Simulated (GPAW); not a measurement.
# How CsI absorbs and reflects light, part 2 of 2

Wanted: where CsI starts to absorb, how strongly, and its refractive index.

GPAW 26.7.0; DFT, PBE, plane-wave PAW (GPAW data sets), scalar-relativistic, RPA, optical limit.

So far. Step 2 (Ground state): There is a gap, 3.94 eV on this mesh (points off the mesh can give less), so no carriers' term is needed.

## 4. Dielectric function, RPA

Transitions between filled and empty bands, summed over the zone, give the optical response, so mesh, band count and broadening shape it.

The induced potential is part of this response.

This step: DFT, PBE, plane-wave PAW (GPAW data sets), scalar-relativistic, RPA, optical limit (GPAW 26.7.0).

Contents of df.py:

```python
from gpaw.response.df import DielectricFunction

df = DielectricFunction('full.gpw', frequencies={'type': 'nonlinear', 'domega0': 0.03, 'omega2': 8},
                        ecut=60,
                        eta=0.1,
                        nbands=53,
                        txt='df.txt')
for direction in ['x']:
    df.get_dielectric_function(xc='RPA', direction=direction, filename=f'df_{direction}.csv')
```

Run with:

```console
$ OMP_NUM_THREADS=1 python df.py
```

What it wrote:

```text
Using integrator: PointIntegrator
NonLinearFrequencyDescriptor(from 0.000 to 53.918 eV, 475 points)
Nonperiodic BCs:  [False False False]
Using integrator: PointIntegrator
NonLinearFrequencyDescriptor(from 0.000 to 53.918 eV, 475 points)
Nonperiodic BCs:  [False False False]

Calculating chi0 body with:
    Ground state adapter containing:
    Number of spins: 1
    Number of kpoints: 512
    Number of irreducible kpoints: 35
    Number of completely occupied states: 8
    Number of partially occupied states: 8

    Linear response parametrization:
    q_c: [0.0, 0.0, 0.0]
    Number of frequency points: 475
    Planewave cutoff: 60.0
    Number of bands: 53
    Number of planewaves: 93
    Broadening (eta): 0.1

Integrating chi0 body.

Symmetries of q_c:
    Direct symmetries (Uq -> q): 48
    Indirect symmetries (TUq -> q): 0
In total 48 allowed symmetries.

35 groups of equivalent kpoints. 93.1640625% reduction.

Integral kind: spectral function

Calculating chi0 optical extensions with:
    Ground state adapter containing:
    Number of spins: 1
    Number of kpoints: 512
    Number of irreducible kpoints: 35
    Number of completely occupied states: 8
    Number of partially occupied states: 8

    Linear response parametrization:
    Number of frequency points: 475
    Planewave cutoff: 60.0
    Number of bands: 53
    Number of planewaves: 93
    Broadening (eta): 0.1
Integrating chi0 head and wings.

Symmetries of q_c:
    Direct symmetries (Uq -> q): 48
    Indirect symmetries (TUq -> q): 0
In total 48 allowed symmetries.

35 groups of equivalent kpoints. 93.1640625% reduction.

Integral kind: spectral function wings
```

Elapsed: 14 s, on 1 thread of Arm Neoverse V1, shared host; peak memory 0.4 GiB.

Numbers from this step:

```
electronic dielectric constant ε∞, mean over x, y and z (by symmetry where fewer were run) : 3.048
main peak of Im epsilon, first axis                                                        : 5.998 eV
```

Some rows of df_x.csv (energy; Re and Im without local fields; Re and Im with them):

```text
0.000000, 3.695126, -0.000000, 3.048056, -0.000000
0.555532, 3.712192, 0.006204, 3.059974, 0.004332
1.143969, 3.769593, 0.013534, 3.100016, 0.009432
1.768324, 3.883137, 0.023395, 3.179022, 0.016253
2.431988, 4.085700, 0.039057, 3.319399, 0.027005
3.138794, 4.458722, 0.071290, 3.576681, 0.049118
3.893091, 5.330546, 0.268446, 4.182695, 0.201875
4.699832, 6.445359, 1.397597, 4.773546, 0.963643
5.564682, 6.468887, 6.197092, 5.262091, 3.440206
6.494155, 1.909627, 5.489615, 2.217199, 3.635763
7.495775, -0.039976, 6.404704, 2.715326, 3.927194
8.578281, 0.091746, 1.448223, -0.217393, 1.755994
9.751884, 1.290130, 1.339363, 0.961888, 0.991995
11.028587, 1.390035, 1.835465, 1.565201, 1.428253
12.422601, 0.770669, 2.655346, 0.895089, 1.930212
13.950874, 0.146725, 2.097222, 0.516455, 1.175971
15.633783, -1.011711, 1.201216, 0.793686, 1.371333
17.496047, -0.258840, 0.917407, 0.573075, 0.752927
19.567954, 0.044811, 0.286669, 0.163304, 0.700474
```

The Im ε, E ∥ x has structure finer than the step of the table below, so its rows give means over 1 eV, whole bins alone (the curve runs from 0 to 21.9 eV). Peaks (eV: height): 6.0: 5.11, 7.6: 4.57, 11.6: 1.94, 15.8: 1.65.

Values under the direct gap are tails of Lorentzian lines. Table of Im ε, E ∥ x by photon energy; means over each step:

photon energy (eV), Im ε, E ∥ x and a bar:
```
        1       0.01 
        2       0.02 
        3       0.05 
        4       0.35 ###
        5       1.78 #############
        6       3.96 ##############################
        7       3.04 #######################
        8       3.40 ##########################
        9       1.36 ##########
       10       0.99 #######
       11       1.49 ###########
       12       1.80 ##############
       13       1.49 ###########
       14       1.27 ##########
       15       1.20 #########
       16       1.15 #########
       17       0.70 #####
       18       0.79 ######
       19       0.91 #######
       20       0.58 ####
       21       0.40 ###
```

Re ε, E ∥ x against photon energy:

photon energy (eV), Re ε, E ∥ x and a bar from the least value:
```
        0       3.05 #################
        1       3.09 ##################
        2       3.22 ##################
        3       3.51 ####################
        4       4.24 ########################
        5       5.34 ##############################
        6       3.04 #################
        7       1.85 ###########
        8       0.49 ###
        9       0.20 ##
       10       1.13 #######
       11       1.54 #########
       12       1.04 ######
       13       0.55 ####
       14       0.54 ####
       15       0.44 ###
       16      -0.11 
       17       0.63 ####
       18       0.59 ####
       19       0.35 ###
       20       0.38 ###
       21       0.45 ###
```

Refractive index n and extinction k against photon energy:

| photon energy (eV) | n | k |
| --- | --- | --- |
| 0 | 1.75 | 0 |
| 1 | 1.76 | 0.00231 |
| 2 | 1.79 | 0.00542 |
| 3 | 1.87 | 0.0115 |
| 4 | 2.06 | 0.0690 |
| 5 | 2.34 | 0.339 |
| 6 | 2.12 | 1.21 |
| 7 | 1.59 | 0.815 |
| 8 | 1.46 | 1.28 |
| 9 | 0.912 | 0.798 |
| 10 | 1.13 | 0.382 |
| 11 | 1.35 | 0.521 |
| 12 | 1.23 | 0.689 |
| 13 | 0.991 | 0.658 |
| 14 | 0.952 | 0.605 |
| 15 | 0.931 | 0.655 |
| 16 | 0.776 | 0.844 |
| 17 | 0.882 | 0.390 |
| 18 | 0.872 | 0.417 |
| 19 | 0.807 | 0.549 |
| 20 | 0.734 | 0.399 |
| 21 | 0.725 | 0.273 |

The loss function −Im 1/ε at q → 0, E ∥ x has structure finer than the step of the table below, so its rows give means over 1 eV, whole bins alone (the curve runs from 0 to 21.9 eV). Peaks (eV: height): 9.3: 0.814, 15.1: 0.776, 16.2: 1.31, 19.7: 1.49, 20.4: 1.59.

Values under the direct gap are tails of Lorentzian lines. The loss function −Im 1/ε at q → 0, E ∥ x by energy loss; means over each step:

energy loss (eV), loss function −Im 1/ε at q → 0, E ∥ x and a bar:
```
        1       0.00 
        2       0.00 
        3       0.00 
        4       0.02 
        5       0.06 #
        6       0.15 ###
        7       0.23 #####
        8       0.30 #######
        9       0.68 ###############
       10       0.45 ##########
       11       0.34 #######
       12       0.42 #########
       13       0.57 #############
       14       0.63 ##############
       15       0.68 ###############
       16       0.88 ####################
       17       0.93 #####################
       18       0.76 #################
       19       0.94 #####################
       20       1.34 ##############################
       21       1.10 #########################
```

The reflectivity at normal incidence, E ∥ x has structure finer than the step of the table below, so its rows give means over 0.5 eV, whole bins alone (the curve runs from 0 to 21.9 eV). Peaks (eV: height): 6.02: 24.4, 8.15: 29.9, 12.67: 14.0, 13.77: 11.9, 14.96: 10.5, 16.03: 20.8, 19.57: 12.8.

Reflectivity at normal incidence, E ∥ x against photon energy; means over each step:

| photon energy (eV) | reflectivity at normal incidence, E ∥ x (%) |
| --- | --- |
| 0.5 | 7.42 |
| 1.0 | 7.54 |
| 1.5 | 7.76 |
| 2.0 | 8.09 |
| 2.5 | 8.57 |
| 3.0 | 9.27 |
| 3.5 | 10.4 |
| 4.0 | 12.2 |
| 4.5 | 14.0 |
| 5.0 | 16.8 |
| 5.5 | 19.7 |
| 6.0 | 21.4 |
| 6.5 | 18.4 |
| 7.0 | 14.9 |
| 7.5 | 19.6 |
| 8.0 | 25.5 |
| 8.5 | 21.7 |
| 9.0 | 13.3 |
| 9.5 | 6.13 |
| 10.0 | 4.04 |
| 10.5 | 5.71 |
| 11.0 | 6.95 |
| 11.5 | 9.95 |
| 12.0 | 10.00 |
| 12.5 | 12.4 |
| 13.0 | 9.99 |
| 13.5 | 9.89 |
| 14.0 | 8.95 |
| 14.5 | 8.57 |
| 15.0 | 9.81 |
| 15.5 | 7.90 |
| 16.0 | 17.2 |
| 16.5 | 9.74 |
| 17.0 | 4.97 |
| 17.5 | 5.54 |
| 18.0 | 5.10 |
| 18.5 | 6.63 |
| 19.0 | 9.14 |
| 19.5 | 10.7 |
| 20.0 | 7.96 |
| 20.5 | 7.48 |
| 21.0 | 4.88 |
| 21.5 | 3.80 |

At chosen wavelengths:

| wavelength (nm) | n | k | R (%) | 1/α |
| --- | --- | --- | --- | --- |
| 800 | 1.77 | 0.004 | 7.8 | 17 µm |
| 532 | 1.81 | 0.007 | 8.4 | 6.1 µm |
| 450 | 1.85 | 0.009 | 8.9 | 3.8 µm |
| 405 | 1.88 | 0.012 | 9.4 | 2.7 µm |
| 308 | 2.06 | 0.069 | 12.1 | 355 nm |
| 248 | 2.34 | 0.338 | 16.9 | 58 nm |
| 193 | 1.81 | 0.989 | 18.4 | 16 nm |

Below the direct gap, k and the depth come from the tails of the Lorentzian lines, not from transitions.

Rows near the edge hang on the gap, which this functional as a rule makes too small, and phonon-assisted absorption is left out.

## 5. Outcome

```json
{
  "electronic dielectric constant ε∞, mean over x, y and z (by symmetry where fewer were run) (RPA)": "3.05",
  "main peak of Im epsilon, first axis": "6.00 eV"
}
```

What this shows: At this level (PBE, RPA) CsI has ε∞ = 3.05 and n = 1.75 at 1550 nm, and Im ε peaks at 6.0 eV. On the mesh the gap is 3.89 eV and the least direct gap 3.98 eV, so on this mesh the band edges lie at different points. Local fields change the static value along x from 3.70 to 3.05 (-18 %). Distinct maxima of Im ε, read by a parabola through the highest points, lie at 5.68 eV (4.3), 6.00 eV (5.2), 7.62 eV (4.6) and 8.05 eV (3.8). Excitons and phonon-assisted transitions are missing; PBE gaps are as a rule too small, which pulls the onset down and ε∞ up. Spin-orbit coupling is left out although heavy atoms are present. The sum runs over mesh points, so small or evenly spaced maxima can still be ripples of the mesh.

[Machine, clock and banner lines and Python warnings are left out of the logs.]

[Logs are printed without paths, hosts, clocks, repeated set-up lines and the standing remarks that a program may print on its own settings, such as how far it seeks lower states.]

[Hosts, paths, dates, database ids (printed as entryN), source tags and the programs' standing remarks are cut or masked in the printed files.]
